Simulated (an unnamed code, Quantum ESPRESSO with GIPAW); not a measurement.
# Which form of Li2O? 7Li NMR of its polymorphs

All values are calculated: GIPAW with PBE, plane-wave PAW files from pslibrary 1.0.0 recipes, without spin-orbit coupling (Quantum ESPRESSO with GIPAW, a patched development version); field gradients by the unnamed code, PAW set soft_2. Reference lines, from the same functional and files: 7Li: δ = (88.06 − σ), zero at aqueous Li+, fitted to 5 measured values, from Li2O, Li2S, LiBr, LiCl and LiF, with a scatter of 1.1 ppm r.m.s., with σ taken with the shape term of a sphere. Kinds of site that fitted badly were split off after the misses were seen, so the scatter is that of the points kept. Spans are on the shift scale, from tensors without the shape term.

The cells are database entries; some may be high-pressure or high-temperature forms.

2 structures of Li2O from crystal databases, some of which may be hypothetical or stable only far from ambient conditions:

```tsv
form	space group	atoms in the primitive cell	its edges (Å)	geometry	Li sites
A	Fm-3m	3	3.26, 3.26, 3.26	as given	LiO4 (2 atoms)
B	R-3m	3	3.38, 3.38, 3.38	atoms relaxed	LiO4 (2 atoms)
```

One of them gives these 7Li lines:

```tsv
δ_iso (ppm)	relative area	span (ppm)	|C_Q| (MHz)	η_Q
4.02	1	0.00	0.00	0.00
```

Simulated spectrum, 7Li fast MAS, 18.8 T (311.1 MHz), lines broadened by 0.5 ppm; rigid lattice, with dipolar and J couplings and satellite transitions left out: a single narrow line at 4.02 ppm.

Q: Which of the structures gives this set of lines?

Form A (Fm-3m). The calculated lines of all forms:

```tsv
form	δ_iso (ppm)	relative area	span (ppm)	|C_Q| (MHz)	η_Q
A	4.02	1	0.00	0.00	0.00
B	2.96	1	3.51	0.11	0.00
```

What tells it apart: from B, the quadrupolar coupling (0.00 against 0.11 MHz, means over sites by area).

Wall times in the study that this comes from, which may hold more runs than are used here (PBE, Li2O, 3 atoms, k-mesh 6×6×6), on shared hosts:

| program | run | cutoff | hardware | wall time |
| --- | --- | --- | --- | --- |
| unnamed code | SCF and fields at the nuclei | 420 eV | 2 threads of Arm Neoverse V2 | 0.38 s |
| unnamed code | SCF and fields at the nuclei | 420 eV | 4 threads of Intel Xeon Platinum 8259CL at 2.50GHz (Skylake/Cascade Lake) | 4.5 s |

Each time is that of one step. Some steps read the files of earlier runs, which need not all be listed here.

[Logs are printed without paths, hosts, clocks, repeated set-up lines and the standing remarks that a program may print on its own settings, such as how far it seeks lower states.]

[Hosts, paths, dates, database ids (printed as entryN), source tags and the programs' standing remarks are cut or masked in the printed files.]

[This study's Quantum ESPRESSO runs used a patched development version (8.0dev).]
